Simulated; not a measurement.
**Polarisability and absorbance of two-dimensional AsOF3 (model structure)**

Wanted: the polarisability per area and the absorbance of a AsOF3 (model structure) sheet. The cell was made here by substitution or stacking, whether or not such a phase is known.

Program: an electronic-structure code. Level of theory: DFT, PBE, plane-wave PAW, default files, scalar-relativistic, independent-particle optical response without local fields. Results are calculated unless marked as measured.

## (1) Set-up

The cell holds 5 atoms: 1 As, 3 F and 1 O. Cell: a = 3.940 Å, b = 5.353 Å, c = 31.000 Å, α = 90.0°, β = 90.0°, γ = 42.6°. All Sb replaced by As in a single layer of SbOF3. Vacuum lies along c. The height across the vacuum is the one that the program set for its solve, not the one typed.

## (2) Relaxation

Spectra hang on bond lengths, so the cell is first brought to its minimum.

This step: DFT, PBE, plane-wave PAW, default files, scalar-relativistic, relaxation.

Contents of input.yaml:

```yaml
crystal:
  lattice:
    - [3.93956149, 0.0, 0.0]
    - [3.93956149, 3.62421871, 0.0]
    - [0.0, 0.0, 19.78087]
  atoms:
    - { symbol: As, position: [0.0, 0.0, 0.5] }
    - { symbol: F, position: [0.0, 0.0, 0.59099375] }
    - { symbol: F, position: [0.5, 0.0, 0.5] }
    - { symbol: F, position: [0.0, 0.0, 0.40900625] }
    - { symbol: O, position: [0.5, 0.5, 0.5] }
  periodic: [true, true, false]
kpoints:
  mp_grid: { grid: [10, 10, 1] }
scf:
  occupations: { method: fermi_dirac, width: 0.05 }
hamiltonian:
  xc: pbe
  pseudopotentials: { kind: paw }
output:
  forces: true
  stress: true
relax:
  f_tol: 0.02
  max_steps: 50
  cell: {}
```

Launch:

```bash
dft run input.yaml --threads 4 --pin off --max-ram 8192MiB --backend cpu --events-out ev --progress --plain --runs-dir out
```

Numbers of over 12 decimals in the logs are rounded to 6 here.

The log of the run:

```text
Warning: crystal.periodic: the lattice vector that does not repeat stood 0.000° off the slab's normal, 19.781 Å along it as the deck builds it. The run solves the slab on a vector along the normal, 31.000 Å long, with every atom where it was (on the deck's vector they left 16.18 Å outside them, and the widest stretch free of ions among them is 1.80 Å). A fractional position that the run reports is one of the run's ce [...]
crystal.periodic: the lattice vector that does not repeat stood 0.000° off the slab's normal, 19.781 Å along it as the deck builds it. The run solves the slab on a vector along the normal, 31.000 Å long, with every atom where it was (on the deck's vector they left 16.18 Å outside them, and the widest stretch free of ions among them is 1.80 Å). A fractional position that the run reports is one of the run's cell, which [...]
Engine: dft, x86_64-unknown-linux-gnu
Pseudopotentials: kind: paw
Pseudopotential: As, paw, valence charge 15, recommended cutoff 420 eV (normal), As.paw
Pseudopotential: F, paw, valence charge 7, recommended cutoff 420 eV (normal), F.paw
Pseudopotential: O, paw, valence charge 6, recommended cutoff 420 eV (normal), O.paw
Functional definition: PBE
  parameter kappa = 0.804
  parameter beta = 0.066725
  exchange = pbe_x(kappa = kappa, mu = beta*pi^2/3)
  correlation = pbe_c(beta = beta)
Crystal: 5 atoms, lattice volume = 442.609 Å³
Basis set: ecut = 420 eV, 8607 PW (Γ), exchange–correlation on 54×72×432 points (8 copies of the dense FFT grid, shifted against one another)
Bands: 26, of which v1, the nominal top of the filled ones, is band 21 counted from 1 (20 counted from 0)
Symmetry: 8 space group operations
Space group: Pmmm (ITA 47), of the structure as read, at distance tolerance 7.6e-5 Å
k-points: 36 of 100
Non-local potential: As, projectors of the file, l = 0: 2, l = 1: 2, l = 2: 3, l = 3: 1
Non-local potential: F, projectors of the file, l = 0: 2, l = 1: 2, l = 2: 1
Non-local potential: O, projectors of the file, l = 0: 2, l = 1: 2, l = 2: 1
PAW form: soft (Blöchl's): semilocal exchange-correlation on the pseudo side does not see the compensation charge
PAW one-centre angular grid: As, 590 points (default); XC on 64 Gauss nodes
PAW one-centre angular grid: F, 110 points (default); XC on 64 Gauss nodes
PAW one-centre angular grid: O, 110 points (default); XC on 64 Gauss nodes
Initial density: superposition of atomic densities (neutral atoms: chi_scale 0, normalization atom), corrected by the library's trained network
Initial wavefunctions: pseudopotential atomic-orbital guess
Functional: x = pbe(κ = 0.804, μ = 0.219515), c = pbe(β = 0.066725)
SCF iter   1: F=—  HF=-7845.555690 eV  |F-HF|=—  |Δ(HF+E_count)|=         —  Δρ=3.89e-3  dr2=5.31e-2  ethr=1.77e-3  ⟨swp⟩=8.4  Hψ=5250  notcnv=0
preconditioner: auto → Resta (q_TF=auto, 1.843 Å⁻¹)  ε∞=1.4  [insulator: Δε(μ)=0.546 eV  Ē_g=15.610 eV  σ=0.050 eV  W_gap=0.98  n_scr=50 (ndim 8)  ℏωp=10.0 eV  f_vac=0.833  D(μ)=0.01/eV (n_scr^D=0)  ε∞_Penn≈1.4  vacuum switching on, ρ_ref=1.8e-2 e/Å³]
SCF iter   2: F=—  HF=-7845.554223 eV  |F-HF|=—  |Δ(HF+E_count)|=   1.47e-3  Δρ=3.82e-3  dr2=5.14e-2  ethr=1.26e-4  ⟨swp⟩=3.3  Hψ=2048  notcnv=0  defer=25
preconditioner: auto → LDOS  [insulator: Δε(μ)=0.232 eV  Ē_g=15.602 eV  σ=0.050 eV  W_gap=0.67  n_scr=50 (ndim 8)  ℏωp=10.0 eV  f_vac=0.833  D(μ)=0.24/eV (n_scr^D=2)  ε∞_Penn≈1.4  β→1.0]
SCF iter   3: F=—  HF=-7845.544638 eV  |F-HF|=—  |Δ(HF+E_count)|=   9.58e-3  Δρ=6.44e-4  dr2=8.18e-4  ethr=1.22e-4  ⟨swp⟩=2.4  Hψ=1497  notcnv=0  defer=25
SCF iter   4: F=—  HF=-7845.544683 eV  |F-HF|=—  |Δ(HF+E_count)|=   4.52e-5  Δρ=2.95e-4  dr2=2.27e-4  ethr=1.95e-6  ⟨swp⟩=3.0  Hψ=2205  notcnv=0  defer=25
SCF iter   5: F=—  HF=-7845.544649 eV  |F-HF|=—  |Δ(HF+E_count)|=   3.45e-5  Δρ=8.52e-5  dr2=2.18e-5  ethr=5.40e-7  ⟨swp⟩=2.1  Hψ=1333  notcnv=0  defer=25
SCF iter   6: F=—  HF=-7845.544641 eV  |F-HF|=—  |Δ(HF+E_count)|=   7.09e-6  Δρ=3.28e-5  dr2=2.98e-6  ethr=5.19e-8  ⟨swp⟩=2.8  Hψ=1587  notcnv=0  defer=25
SCF iter   7: F=—  HF=-7845.544642 eV  |F-HF|=—  |Δ(HF+E_count)|=   9.70e-7  Δρ=1.27e-5  dr2=4.13e-7  ethr=7.09e-9  ⟨swp⟩=2.6  Hψ=1526  notcnv=0  defer=25
SCF iter   8: F=-7845.544643 eV  HF=-7845.544643 eV  |F-HF|=1.83e-7  |Δ(HF+E_count)|=   3.14e-7  Δρ=2.43e-6  dr2=1.46e-8  ethr=2.38e-10  ⟨swp⟩=6.1  Hψ=4107  notcnv=0
SCF 1 converged in 8 iterations: F = -7845.544643 eV  dr2 = 1.46e-8
  greatest PAW one-centre occupation: 1.000 electrons in one spin orbital (limit 2), on the As atom at site 0 (counted from 0), in its partial waves of l = 2
relax step   1: F+E_penalty+E_count = -7845.54464294 eV  Δ(F+E_penalty+E_count) = +0.000e0 eV  max|allowed force component| = 1.680e0 eV/Å  Δτ_max = 0.0000 Å  P = -3.878 N/m  Ω = 442.609 Å³  fix = [c, alpha, beta]  reactions: c -0.000 N/m  (8 SCF iters, dr2 threshold 1.00e-7 eV, accepted)
Crystal: 5 atoms, lattice volume = 433.290 Å³
Basis set: ecut = 420 eV, 8449 PW (Γ), exchange–correlation on 54×72×432 points (8 copies of the dense FFT grid, shifted against one another)
Initial density: handed on by an earlier stage of this run
Initial wavefunctions: those handed on with the density
iter 1 solved again at ethr=9.65e-5 eV; its pass at ethr=3.10e-3 eV (dr2=4.05e-2 eV) is discarded
SCF iter   1: F=—  HF=-7845.740856 eV  |F-HF|=—  |Δ(HF+E_count)|=         —  Δρ=5.57e-3  dr2=4.05e-2  ethr=9.65e-5  ⟨swp⟩=2.0  Hψ=5184  notcnv=0
preconditioner: auto → Resta (q_TF=auto, 1.849 Å⁻¹)  ε∞=1.4  [insulator: Δε(μ)=0.846 eV  Ē_g=16.007 eV  σ=0.050 eV  W_gap=1.00  n_scr=46 (ndim 8)  ℏωp=10.1 eV  f_vac=0.834  D(μ)=0.00/eV (n_scr^D=0)  ε∞_Penn≈1.4  vacuum switching on, ρ_ref=1.9e-2 e/Å³]
SCF iter   2: F=—  HF=-7845.733396 eV  |F-HF|=—  |Δ(HF+E_count)|=   7.46e-3  Δρ=2.41e-3  dr2=6.99e-3  ethr=9.63e-5  ⟨swp⟩=2.8  Hψ=1694  notcnv=0
SCF iter   3: F=—  HF=-7845.733133 eV  |F-HF|=—  |Δ(HF+E_count)|=   2.63e-4  Δρ=1.29e-3  dr2=1.96e-3  ethr=1.66e-5  ⟨swp⟩=2.6  Hψ=1685  notcnv=0  defer=1
SCF iter   4: F=—  HF=-7845.733285 eV  |F-HF|=—  |Δ(HF+E_count)|=   1.52e-4  Δρ=6.08e-4  dr2=3.78e-4  ethr=4.67e-6  ⟨swp⟩=2.6  Hψ=1555  notcnv=0  defer=5
SCF iter   5: F=—  HF=-7845.733290 eV  |F-HF|=—  |Δ(HF+E_count)|=   4.87e-6  Δρ=2.23e-4  dr2=4.19e-5  ethr=9.00e-7  ⟨swp⟩=2.8  Hψ=1547  notcnv=0  defer=5
SCF iter   6: F=—  HF=-7845.733313 eV  |F-HF|=—  |Δ(HF+E_count)|=   2.27e-5  Δρ=6.60e-5  dr2=4.89e-6  ethr=9.97e-8  ⟨swp⟩=2.8  Hψ=1573  notcnv=0  defer=5
SCF iter   7: F=-7845.733316 eV  HF=-7845.733315 eV  |F-HF|=1.96e-7  |Δ(HF+E_count)|=   2.42e-6  Δρ=1.45e-5  dr2=2.16e-7  ethr=1.19e-9  ⟨swp⟩=4.9  Hψ=4785  notcnv=0
SCF 2 converged in 7 iterations: F = -7845.733316 eV  dr2 = 2.16e-7
relax step   2: F+E_penalty+E_count = -7845.73331551 eV  Δ(F+E_penalty+E_count) = -1.887e-1 eV  max|allowed force component| = 9.629e-1 eV/Å  Δτ_max = 0.0371 Å  P = -2.304 N/m  Ω = 433.290 Å³  energy of the carried Pulay correction = +6.952e-3 eV  fix = [c, alpha, beta]  reactions: c -0.000 N/m  (7 SCF iters, dr2 threshold 5.00e-7 eV, accepted)
Crystal: 5 atoms, lattice volume = 419.986 Å³
Basis set: ecut = 420 eV, 8245 PW (Γ), exchange–correlation on 54×72×432 points (8 copies of the dense FFT grid, shifted against one another)
iter 1 solved again at ethr=1.89e-4 eV; its pass at ethr=3.10e-3 eV (dr2=7.95e-2 eV) is discarded
SCF iter   1: F=—  HF=-7845.828940 eV  |F-HF|=—  |Δ(HF+E_count)|=         —  Δρ=7.57e-3  dr2=7.89e-2  ethr=1.89e-4  ⟨swp⟩=2.0  Hψ=5347  notcnv=0
preconditioner: auto → Resta (q_TF=auto, 1.859 Å⁻¹)  ε∞=1.4  [insulator: Δε(μ)=1.579 eV  Ē_g=16.574 eV  σ=0.050 eV  W_gap=1.00  n_scr=46 (ndim 8)  ℏωp=10.2 eV  f_vac=0.835  D(μ)=0.00/eV (n_scr^D=0)  ε∞_Penn≈1.4  vacuum switching on, ρ_ref=2.0e-2 e/Å³]
SCF iter   2: F=—  HF=-7845.811807 eV  |F-HF|=—  |Δ(HF+E_count)|=   1.71e-2  Δρ=3.05e-3  dr2=9.95e-3  ethr=1.88e-4  ⟨swp⟩=3.2  Hψ=1786  notcnv=0
SCF iter   3: F=—  HF=-7845.811709 eV  |F-HF|=—  |Δ(HF+E_count)|=   9.73e-5  Δρ=1.54e-3  dr2=2.37e-3  ethr=2.37e-5  ⟨swp⟩=2.7  Hψ=1850  notcnv=0  defer=14
SCF iter   4: F=—  HF=-7845.812109 eV  |F-HF|=—  |Δ(HF+E_count)|=   4.00e-4  Δρ=6.27e-4  dr2=4.25e-4  ethr=5.63e-6  ⟨swp⟩=2.5  Hψ=1484  notcnv=0  defer=14
SCF iter   5: F=—  HF=-7845.812206 eV  |F-HF|=—  |Δ(HF+E_count)|=   9.63e-5  Δρ=2.17e-4  dr2=5.68e-5  ethr=1.01e-6  ⟨swp⟩=2.7  Hψ=1553  notcnv=0  defer=15
SCF iter   6: F=—  HF=-7845.812222 eV  |F-HF|=—  |Δ(HF+E_count)|=   1.61e-5  Δρ=6.12e-5  dr2=4.97e-6  ethr=1.35e-7  ⟨swp⟩=3.1  Hψ=1675  notcnv=0  defer=17
SCF iter   7: F=-7845.812224 eV  HF=-7845.812224 eV  |F-HF|=1.78e-7  |Δ(HF+E_count)|=   1.69e-6  Δρ=1.64e-5  dr2=2.77e-7  ethr=1.19e-9  ⟨swp⟩=4.9  Hψ=4879  notcnv=0
SCF 3 converged in 7 iterations: F = -7845.812224 eV  dr2 = 2.77e-7
relax step   3: F+E_penalty+E_count = -7845.81222369 eV  Δ(F+E_penalty+E_count) = -7.891e-2 eV  max|allowed force component| = 3.483e-1 eV/Å  Δτ_max = 0.0497 Å  P = +0.689 N/m  Ω = 419.986 Å³  energy of the carried Pulay correction = +1.714e-2 eV  fix = [c, alpha, beta]  reactions: c +0.000 N/m  (7 SCF iters, dr2 threshold 5.00e-7 eV, accepted)
[...]
relax step   4: F+E_penalty+E_count = -7845.81718216 eV  Δ(F+E_penalty+E_count) = -4.958e-3 eV  max|allowed force component| = 2.157e-3 eV/Å  Δτ_max = 0.0118 Å  P = +0.028 N/m  Ω = 422.454 Å³  energy of the carried Pulay correction = +1.523e-2 eV  fix = [c, alpha, beta]  reactions: c +0.000 N/m  (6 SCF iters, dr2 threshold 5.00e-7 eV, accepted)
[...]
relax step   5: F+E_penalty+E_count = -7845.80692133 eV  Δ(F+E_penalty+E_count) = +1.026e-2 eV  max|allowed force component| = 2.014e-3 eV/Å  Δτ_max = 0.0000 Å  P = -0.168 N/m  Ω = 422.454 Å³  fix = [c, alpha, beta]  reactions: c -0.000 N/m  stress off target by 2.24e-1 N/m on what of the cell is left free  SCF on the basis re-selected at this cell (its energy is not comparable with the rows above)  (8 SCF iters)
[...]
relax step   6: F+E_penalty+E_count = -7845.80768603 eV  Δ(F+E_penalty+E_count) = -7.647e-4 eV  max|allowed force component| = 7.575e-4 eV/Å  Δτ_max = 0.0000 Å  P = -0.008 N/m  Ω = 421.647 Å³  energy of the carried Pulay correction = +6.171e-4 eV  fix = [c, alpha, beta]  reactions: c -0.000 N/m  (5 SCF iters, dr2 threshold 6.80e-8 eV, accepted)
iter 1 solved again at ethr=4.62e-7 eV; its pass at ethr=3.10e-3 eV (dr2=1.94e-4 eV) is discarded
SCF iter   1: F=—  HF=-7845.806965 eV  |F-HF|=—  |Δ(HF+E_count)|=         —  Δρ=1.02e-5  dr2=7.53e-8  ethr=4.62e-7  ⟨swp⟩=5.2  Hψ=9025  notcnv=0
eigensolver tolerance schedule: the retry pair's looser diagonalisation over-reported the residual by 2572.56 of it (diagonalisation noise at 0.62 of the residual, at the tolerance the schedule requests for it); recorded, not acted on — ethr = c·dr2/N_el stays at c = 1.0e-1
preconditioner: auto → Resta (q_TF=auto, 1.858 Å⁻¹)  ε∞=1.4  [insulator: Δε(μ)=1.354 eV  Ē_g=16.406 eV  σ=0.050 eV  W_gap=1.00  n_scr=46 (ndim 8)  ℏωp=10.2 eV  f_vac=0.836  D(μ)=0.00/eV (n_scr^D=0)  ε∞_Penn≈1.4  vacuum switching on, ρ_ref=2.0e-2 e/Å³]
SCF iter   2: F=—  HF=-7845.807055 eV  |F-HF|=—  |Δ(HF+E_count)|=   9.02e-5  Δρ=4.08e-6  dr2=1.93e-8  ethr=1.79e-10  ⟨swp⟩=3.9  Hψ=2442  notcnv=0
SCF iter   3: F=—  HF=-7845.807055 eV  |F-HF|=—  |Δ(HF+E_count)|=   5.48e-9  Δρ=1.96e-6  dr2=2.72e-9  ethr=4.59e-11  ⟨swp⟩=3.3  Hψ=1990  notcnv=0
SCF iter   4: F=—  HF=-7845.807055 eV  |F-HF|=—  |Δ(HF+E_count)|=   2.64e-9  Δρ=5.24e-7  dr2=8.62e-10  ethr=6.48e-12  ⟨swp⟩=2.3  Hψ=1738  notcnv=0
SCF iter   5: F=—  HF=-7845.807055 eV  |F-HF|=—  |Δ(HF+E_count)|=  2.30e-10  Δρ=1.16e-7  dr2=2.46e-11  ethr=1.00e-12  ⟨swp⟩=7.4  Hψ=6581  notcnv=0
SCF iter   6: F=-7845.807055 eV  HF=-7845.807055 eV  |F-HF|=3.64e-12  |Δ(HF+E_count)|=  2.73e-12  Δρ=8.18e-8  dr2=2.28e-11  ethr=1.00e-12  ⟨swp⟩=7.2  Hψ=4898  notcnv=0
SCF 7 converged in 6 iterations: F = -7845.807055 eV  dr2 = 2.28e-11
relax step   7: F+E_penalty+E_count = -7845.80705479 eV  Δ(F+E_penalty+E_count) = +6.312e-4 eV  max|allowed force component| = 7.127e-4 eV/Å  Δτ_max = 0.0000 Å  P = -0.015 N/m  Ω = 421.647 Å³  fix = [c, alpha, beta]  reactions: c -0.000 N/m  stress off target by 1.61e-2 N/m on what of the cell is left free  SCF on the basis re-selected at this cell (its energy is not comparable with the rows above)  (6 SCF iters)
basis re-selected at this cell: Δ(F+E_penalty+E_count) = +6.312e-4 eV, ΔP = -0.007 N/m vs the last step (what re-selecting the basis moved, of the pressure what is left beyond the Pulay correction that the steps carried, after the strain that the cell walked since its last selection, with what the two solves' SCF thresholds leave and, on support functions, any second-order correction that the steps lacked; it is no m [...]
SCF converged after 6 iterations
Free energy (F): -7845.807055 eV
Harris-Foulkes:  -7845.807055 eV  (|F-HF|=3.64e-12)
Internal energy: -7845.807055 eV  (E = F + TS)
E sigma→0 (E₀):  -7845.807055 eV
Entropy (-TS):   -0.000000 eV (-0.000 meV/atom)
Fermi energy:    -8.171380 eV
--- Per-component energies (eV) ---
  E_band       = -1006.132790
  E_kinetic    = 895.621555
  E_local      = -81300.003245  (includes V_loc(G=0)·N_el)
  E_nonlocal   = -393.443198
  E_hartree    = 40141.938892
  E_xc         = -387.333632
  E_vxc        = -474.321804  (∫ρ·V_xc dr)
  E_paw        = -2604.766101  (= ΣΔE_a)
  E_vpaw       = -17.872452  (= ΣTr[D̂ρ^β])
  E_aug_tail   = 0.008750  (compensation charges beyond the density's cutoff)
  E_ewald      = 35802.169925
  E_smearing   = -0.000000  (= −TS)
  E_closure    = -0.000000  (closes the sum)
  Σ components = -7845.807055   (vs F -7845.807055, Δ=0.00e0)
--- Forces (eV/Å), atoms counted from 1 ---
  atom   1  As    -0.00000000     0.00000000     0.00000000
  atom   2  F      0.00000000     0.00000000     0.00071271
  atom   3  F     -0.00000000    -0.00000000     0.00000000
  atom   4  F     -0.00000000    -0.00000000    -0.00071271
  atom   5  O      0.00000000     0.00000000     0.00000000
  max |Σ_I F_I| component: 1.20e-28 eV/Å
--- 2D stress c σ (N/m, compression-positive) ---
       -0.016079      -0.000000      -0.000000
       -0.000000      -0.014848      -0.000000
        0.000000       0.000000       0.000000
  P = ½ c Tr σ = -0.0155 N/m
--- Relaxed structure (5 steps of the walk, 5 accepted, 2 SCFs on fresh bases) ---
  F+E_penalty+E_count = -7845.80705479 eV   max|allowed force component| = 7.127e-4 eV/Å   (the final SCF, on the basis selected at the relaxed cell)
  cell:  # Å, volume = 421.6465 Å³
    - [3.900828, 0, 0.0]
    - [3.900828, 3.486854, 0.0]
    - [0.0, 0.0, 30.99974215825]
  atoms:
    - { symbol: As, position: [0, 0, 0.319049] }
    - { symbol: F, position: [0, 0, 0.374695] }
    - { symbol: F, position: [0.5, 0.0, 0.319049] }
    - { symbol: F, position: [0, 0, 0.263402] }
    - { symbol: O, position: [0.500000, 0.500000, 0.319049] }
```

Wall time 17 s (4 threads of AMD EPYC 9R45, shared host); peak memory 0.99 GiB; 64 s of CPU time.

With the open boundary the program solves in a cell lengthened to 31.0 Å along the normal; volumes below are of that cell.

Step by step:

```
step  energy less that of the first step (eV)  largest force component (eV/Å)  volume (Å³)
   1                                   0.0000                          1.6796       442.61
   2                                  -0.1887                          0.9629       433.29
   3                                  -0.2676                          0.3483       419.99
   4                                  -0.2725                          0.0022       422.45
  5*                                  -0.2623                          0.0020       422.45
   6                                  -0.2630                          0.0008       421.65
  7*                                  -0.2624                          0.0007       421.65
```

Relaxation steps marked * repeat the geometry before them on a plane-wave basis chosen anew for their cell, so energy and pressure can jump there.

Forces are held to the 8 operations that the run works with; a distortion that breaks them can't arise in this run.

```
cell as run  before  after  change
      a (Å)   3.940  3.901  -1.0 %
      b (Å)   5.353  5.232  -2.3 %
      γ (°)   42.61  41.79  -1.9 %
```

The atoms that moved most (Å, along periodic axes as changes of fractional coordinates times the final cell, across vacuum about the mean position):

```
atom     dx     dy      dz  length
  F2  0.000  0.000  -0.075   0.075
  F4  0.000  0.000   0.075   0.075
```

The relaxed structure:

```cif
data_structure
_symmetry_space_group_name_H-M 'P 1'
_symmetry_Int_Tables_number 1
_cell_length_a 3.9008
_cell_length_b 5.2321
_cell_length_c 30.9997
_cell_angle_alpha 90.000
_cell_angle_beta 90.000
_cell_angle_gamma 41.793
_cell_volume 421.65
loop_
_atom_site_label
_atom_site_type_symbol
_atom_site_fract_x
_atom_site_fract_y
_atom_site_fract_z
_atom_site_occupancy
As1 As 0.00000 0.00000 0.31905 1
F2 F 0.00000 0.00000 0.37470 1
F3 F 0.50000 0.00000 0.31905 1
F4 F 0.00000 0.00000 0.26340 1
O5 O 0.50000 0.50000 0.31905 1
```

The relaxation ends with a largest force component of 7.1e-4 eV/Å.

(Part 1 of 3 ends here.)

[Logs are printed without paths, hosts, clocks, repeated set-up lines and the standing remarks that a program may print on its own settings, such as how far it seeks lower states.]

[Hosts, paths, dates, database ids (printed as entryN), source tags and the programs' standing remarks are cut or masked in the printed files.]
